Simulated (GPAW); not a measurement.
**How BaF2 (Frankdicksonite) absorbs and reflects light**

Wanted: where BaF2 (Frankdicksonite) starts to absorb, how strongly, and its refractive index.

Program: GPAW 26.7.0. Level of theory: DFT, LDA, plane-wave PAW (GPAW data sets), scalar-relativistic, RPA, optical limit. Results are calculated unless marked as measured.

**1. The starting structure**

The structure is cubic, space group Fm-3m (No. 225). Conventional cell: a = 6.200 Å, b = 6.200 Å, c = 6.200 Å, α = 90.00°, β = 90.00°, γ = 90.00°. Nearest to Ba lie 8 F at 2.68 Å. Nearest to F lie 4 Ba at 2.68 Å. Farther neighbours and most contacts between anions are not listed.

Coordinates:

```cif
data_structure
_symmetry_space_group_name_H-M 'Fm-3m'
_symmetry_Int_Tables_number 225
_cell_length_a 6.2001
_cell_length_b 6.2001
_cell_length_c 6.2001
_cell_angle_alpha 90.000
_cell_angle_beta 90.000
_cell_angle_gamma 90.000
_cell_volume 238.34
loop_
_atom_site_label
_atom_site_type_symbol
_atom_site_symmetry_multiplicity
_atom_site_Wyckoff_symbol
_atom_site_fract_x
_atom_site_fract_y
_atom_site_fract_z
_atom_site_occupancy
Ba1 Ba 4 a 0.00000 0.00000 0.00000 1
F1 F 8 c 0.25000 0.25000 0.75000 1
```

**2. Bands for the response**

The response needs many more empty bands than the density does.

This step: DFT, LDA, plane-wave PAW (GPAW data sets), scalar-relativistic, bands at fixed density (GPAW 26.7.0).

File nscf.py:

```python
from ase.dft.bandgap import bandgap
from gpaw import GPAW, FermiDirac

calc = GPAW('gs.gpw').fixed_density(kpts={'size': (8, 8, 8), 'gamma': True}, nbands=47, convergence={'bands': 41},
                                    occupations=FermiDirac(0.001), txt='nscf.txt')
print('gap (eV)', bandgap(calc, output=None)[0])
print('direct gap (eV)', bandgap(calc, direct=True, output=None)[0])
print('top band over the Fermi level (eV)', min(calc.get_eigenvalues(kpt=k)[40] for k in range(len(calc.get_ibz_k_points()))) - calc.get_fermi_level())
calc.write('full.gpw', mode='all')
```

Started as:

```console
$ OMP_NUM_THREADS=1 python nscf.py
```

Numbers of over 12 decimals in the logs are rounded to 6 here.

Log:

```text
Diagonalizing LCAO Hamiltonian
Converting LCAO to pw mode
convergence criteria:
- Maximum integral of absolute [eigenst]ate change: 4e-08 eV^2 / valence electron
maximum number of iterations: 150

SCF iterations
|iter     |      energy | eigst |  dens |
|iter:   1||             | +3.54 |       |
|iter:   2||             | +2.24 |       |
|iter:   3||             | +1.32 |       |
|iter:   4||             | +0.27 |       |
|iter:   5||             | -0.77 |       |
|iter:   6||             | -1.65 |       |
|iter:   7||             | -2.51 |       |
|iter:   8||             | -3.40 |       |
|iter:   9||             | -4.27 |       |
|iter:  10||             | -5.15 |       |
|iter:  11||             | -5.97 |       |
|iter:  12||             | -6.78 |       |
|iter:  13||             | -7.37 |       |
|iter:  14||             | -7.86c|       |
SCF steps: 14
  __  _  _
 | _ |_)|_||  |
 |__||  | ||/\| - 26.7.0

Versions:
  Python: 3.12.14
  ASE:    3.29.0
  Numpy:  2.5.5
  Scipy:  1.18.1
  Libxc:  7.0.0

Input parameters:
  mode=PW(ecut=500.0),
  convergence={'bands': 41},
  gpts=array([24, 24, 24]),
  kpts=MonkhorstPack(size=(8, 8, 8), gamma=True),
  maxiter=150,
  nbands=47,
  occupations=Occupations(name='fermi-dirac', width=0.001, fixmagmom=False),
  parallel={},
  xc=XC(name='LDA')

--- standard output ---
gap (eV) 6.404420
direct gap (eV) 6.490908
top band over the Fermi level (eV) 31.780598
```

Run time: 58 s. Hardware: 1 thread of Arm Neoverse V1, shared host; peak memory 0.19 GiB.

This step gave:

```
gap on the k-mesh      : 6.404 eV
direct gap on the mesh : 6.491 eV
```

**3. Dielectric function, RPA**

Transitions between filled and empty bands, summed over the zone, give the optical response, so mesh, band count and broadening shape it.

The induced potential is part of this response.

This step: DFT, LDA, plane-wave PAW (GPAW data sets), scalar-relativistic, RPA, optical limit (GPAW 26.7.0).

File df.py:

```python
from gpaw.response.df import DielectricFunction

df = DielectricFunction('full.gpw', frequencies={'type': 'nonlinear', 'domega0': 0.03, 'omega2': 8},
                        ecut=50,
                        eta=0.15,
                        nbands=41,
                        txt='df.txt')
for direction in ['x']:
    df.get_dielectric_function(xc='RPA', direction=direction, filename=f'df_{direction}.csv')
```

Started as:

```console
$ OMP_NUM_THREADS=1 python df.py
```

Log:

```text
Using integrator: PointIntegrator
NonLinearFrequencyDescriptor(from 0.000 to 59.487 eV, 487 points)
Nonperiodic BCs:  [False False False]
Using integrator: PointIntegrator
NonLinearFrequencyDescriptor(from 0.000 to 59.487 eV, 487 points)
Nonperiodic BCs:  [False False False]

Calculating chi0 body with:
    Ground state adapter containing:
    Number of spins: 1
    Number of kpoints: 512
    Number of irreducible kpoints: 29
    Number of completely occupied states: 12
    Number of partially occupied states: 12

    Linear response parametrization:
    q_c: [0.0, 0.0, 0.0]
    Number of frequency points: 487
    Planewave cutoff: 50.0
    Number of bands: 41
    Number of planewaves: 59
    Broadening (eta): 0.15

Integrating chi0 body.

Symmetries of q_c:
    Direct symmetries (Uq -> q): 48
    Indirect symmetries (TUq -> q): 0
In total 48 allowed symmetries.

29 groups of equivalent kpoints. 94.3359375% reduction.

Integral kind: spectral function

Calculating chi0 optical extensions with:
    Ground state adapter containing:
    Number of spins: 1
    Number of kpoints: 512
    Number of irreducible kpoints: 29
    Number of completely occupied states: 12
    Number of partially occupied states: 12

    Linear response parametrization:
    Number of frequency points: 487
    Planewave cutoff: 50.0
    Number of bands: 41
    Number of planewaves: 59
    Broadening (eta): 0.15
Integrating chi0 head and wings.

Symmetries of q_c:
    Direct symmetries (Uq -> q): 48
    Indirect symmetries (TUq -> q): 0
In total 48 allowed symmetries.

29 groups of equivalent kpoints. 94.3359375% reduction.

Integral kind: spectral function wings
```

The job ended after 10 s (1 thread; peak memory 0.3 GiB).

This step gave:

* electronic dielectric constant ε∞, mean over x, y and z (by symmetry where fewer were run): 2.300
* main peak of Im epsilon, first axis: 9.684 eV

Some rows of df_x.csv (energy; Re and Im without local fields; Re and Im with them):

```text
0.000000, 2.523564, -0.000000, 2.300335, -0.000000
0.429336, 2.525539, 0.001384, 2.302032, 0.001189
0.878195, 2.531875, 0.002864, 2.307480, 0.002462
1.347938, 2.543352, 0.004490, 2.317352, 0.003864
1.840057, 2.561040, 0.006332, 2.332581, 0.005455
2.356191, 2.586439, 0.008494, 2.354480, 0.007330
2.898142, 2.621726, 0.011140, 2.384965, 0.009635
3.467895, 2.670193, 0.014547, 2.426948, 0.012621
4.067647, 2.737125, 0.019230, 2.485135, 0.016753
4.699832, 2.831799, 0.026295, 2.567843, 0.023039
5.367152, 2.973055, 0.038755, 2.692101, 0.034239
6.072622, 3.213147, 0.071686, 2.905666, 0.064317
6.819608, 3.655641, 0.417972, 3.303464, 0.385242
7.611886, 3.792901, 0.945975, 3.411063, 0.864955
8.453705, 4.129152, 1.170189, 3.670366, 1.011408
9.349861, 4.270263, 3.204253, 3.785350, 3.028878
10.305790, 1.859645, 3.427677, 1.632238, 3.019820
11.327680, 1.335258, 1.608635, 1.061544, 1.454483
12.422601, 0.718249, 1.478461, 0.421734, 1.439114
13.598673, 1.880648, 0.613176, 1.314849, 0.560337
```

Values under the direct gap are tails of Lorentzian lines. Im ε, E ∥ x against photon energy; read off at these points:

```
photon energy (eV)  Im ε, E ∥ x
             0.000            0
             0.250       6.9e-4
             0.500      0.00139
             0.750      0.00209
             1.000      0.00282
             1.250      0.00356
             1.500      0.00434
             1.750      0.00515
             2.000      0.00601
             2.250      0.00692
             2.500      0.00790
             2.750      0.00896
             3.000       0.0101
             3.250       0.0114
             3.500       0.0128
             3.750       0.0144
             4.000       0.0162
             4.250       0.0183
             4.500       0.0208
             4.750       0.0237
             5.000       0.0272
             5.250       0.0317
             5.500       0.0376
             5.750       0.0458
             6.000       0.0589
             6.250       0.0858
             6.500        0.155
             6.750        0.290
             7.000        0.439
             7.250        0.455
             7.500        0.753
             7.750        0.853
             8.000        0.995
             8.250         1.02
             8.500         1.10
             8.750         1.52
             9.000         1.63
             9.250         2.73
             9.500         3.38
             9.684         3.95
             9.750         3.83
            10.000         3.03
            10.250         2.96
            10.500         3.10
            10.750         2.28
            11.000         1.90
            11.250         1.51
            11.500         1.51
            11.750         2.19
            11.866         2.35
            12.000         2.19
            12.250         1.63
            12.500         1.38
            12.750         1.02
            13.000        0.679
            13.250        0.570
            13.500        0.516
            13.750        0.765
```

Table of Re ε, E ∥ x by photon energy:

```
photon energy (eV)  Re ε, E ∥ x
               0.0         2.30
               0.5         2.30
               1.0         2.31
               1.5         2.32
               2.0         2.34
               2.5         2.36
               3.0         2.39
               3.5         2.43
               4.0         2.48
               4.5         2.54
               5.0         2.62
               5.5         2.72
               6.0         2.88
               6.5         3.11
               7.0         3.18
               7.5         3.49
               8.0         3.47
               8.5         3.74
               9.0         4.01
               9.5         3.52
              10.0         1.70
              10.5        0.976
              11.0        0.708
              11.5         1.44
              12.0        0.623
              12.5        0.397
              13.0        0.625
              13.5         1.17
```

The reflectivity at normal incidence, E ∥ x has structure finer than the step of the table below, so its rows give means over 0.5 eV, whole bins alone (the curve runs from 0 to 14.0 eV). Peaks (eV: height): 9.68: 19.9, 10.52: 18.9, 12.10: 15.5.

The reflectivity at normal incidence, E ∥ x by photon energy; means over each step:

```
photon energy (eV)  reflectivity at normal incidence, E ∥ x (%)
               0.5                                         4.23
               1.0                                         4.26
               1.5                                         4.31
               2.0                                         4.38
               2.5                                         4.48
               3.0                                         4.61
               3.5                                         4.77
               4.0                                         4.98
               4.5                                         5.24
               5.0                                         5.58
               5.5                                         6.03
               6.0                                         6.69
               6.5                                         7.72
               7.0                                         8.46
               7.5                                         9.52
               8.0                                         9.86
               8.5                                         11.1
               9.0                                         13.6
               9.5                                         18.1
              10.0                                         16.8
              10.5                                         17.5
              11.0                                         12.5
              11.5                                         8.67
              12.0                                         14.6
              12.5                                         12.1
              13.0                                         5.33
              13.5                                         1.88
```

The Im ε, E ∥ x has structure finer than the step of the table below, so its rows give means over 0.5 eV, whole bins alone (the curve runs from 0 to 14.0 eV). Peaks (eV: height): without local fields 9.68: 4.35, 11.87: 2.57; with local fields 9.68: 3.95, 11.87: 2.35.

Values under the direct gap are tails of Lorentzian lines. Im ε, E ∥ x against photon energy; means over each step:

```
photon energy (eV)  without local fields  with local fields
               0.5               0.00162            0.00139
               1.0               0.00328            0.00282
               1.5               0.00505            0.00435
               2.0               0.00698            0.00602
               2.5               0.00917            0.00792
               3.0                0.0117             0.0101
               3.5                0.0148             0.0128
               4.0                0.0187             0.0163
               4.5                0.0238             0.0208
               5.0                0.0312             0.0274
               5.5                0.0429             0.0380
               6.0                0.0681             0.0611
               6.5                 0.175              0.160
               7.0                 0.446              0.411
               7.5                 0.786              0.718
               8.0                  1.07              0.969
               8.5                  1.36               1.18
               9.0                  1.98               1.83
               9.5                  3.69               3.40
              10.0                  3.49               3.14
              10.5                  3.20               2.88
              11.0                  2.07               1.88
              11.5                  1.88               1.66
              12.0                  2.23               2.10
              12.5                  1.39               1.35
              13.0                 0.765              0.725
              13.5                 0.618              0.568
```

Table of refractive index n and extinction k by photon energy:

```
photon energy (eV)      n        k
               0.0   1.52        0
               0.5   1.52   4.6e-4
               1.0   1.52   9.3e-4
               1.5   1.52  0.00142
               2.0   1.53  0.00196
               2.5   1.54  0.00257
               3.0   1.55  0.00327
               3.5   1.56  0.00411
               4.0   1.57  0.00515
               4.5   1.59  0.00651
               5.0   1.62  0.00841
               5.5   1.65   0.0114
               6.0   1.70   0.0173
               6.5   1.76   0.0439
               7.0   1.79    0.123
               7.5   1.88    0.200
               8.0   1.88    0.264
               8.5   1.95    0.283
               9.0   2.04    0.398
               9.5   2.05    0.824
              10.0   1.61    0.942
              10.5   1.45     1.07
              11.0   1.17    0.811
              11.5   1.33    0.570
              12.0   1.20    0.910
              12.5  0.958    0.721
              13.0  0.880    0.386
              13.5   1.11    0.233
```

At chosen wavelengths:

```
wavelength (nm)     n      k  R (%)     1/α
           1550  1.52  0.001    4.2  167 µm
           1064  1.52  0.001    4.3   78 µm
            800  1.52  0.001    4.3   43 µm
            633  1.53  0.002    4.4   26 µm
            532  1.53  0.002    4.4   18 µm
            405  1.55  0.003    4.6  9.6 µm
            193  1.75  0.038    7.5  409 nm
```

Below the direct gap, k and the depth come from the tails of the Lorentzian lines, not from transitions.

Rows near the edge hang on the gap, which this functional as a rule makes too small, and phonon-assisted absorption is left out.

**4. Results**

```yaml
electronic_dielectric_constant_eps_infinity_mean_over_x_y_and_z_by_symmetry_where_fewer_were_run_rpa: 2.30
main_peak_of_im_epsilon_first_axis: 9.68 eV
```

**Reading.** At this level (LDA, RPA) BaF2 has ε∞ = 2.30 and n = 1.52 at 1550 nm, and Im ε peaks at 9.7 eV. On the mesh the gap is 6.40 eV and the least direct gap 6.49 eV, so on this mesh the band edges lie at different points. Local fields change the static value along x from 2.52 to 2.30 (-9 %). Distinct maxima of Im ε, read by a parabola through the highest points, lie at 9.68 eV (3.9), 10.44 eV (3.2) and 11.87 eV (2.3). Excitons and phonon-assisted transitions are missing; LDA gaps are as a rule too small, which pulls the onset down and ε∞ up. Spin-orbit coupling is left out although heavy atoms are present. The sum runs over mesh points, so small or evenly spaced maxima can still be ripples of the mesh. In this version of GPAW the matrix elements of the optical limit are incomplete, which can lower ε − 1 by up to a tenth where first-row anions or d states rule, and shift it by more in d metals.

[Machine, clock and banner lines and Python warnings are left out of the logs.]

[Logs are printed without paths, hosts, clocks, repeated set-up lines and the standing remarks that a program may print on its own settings, such as how far it seeks lower states.]

[Hosts, paths, dates, database ids (printed as entryN), source tags and the programs' standing remarks are cut or masked in the printed files.]
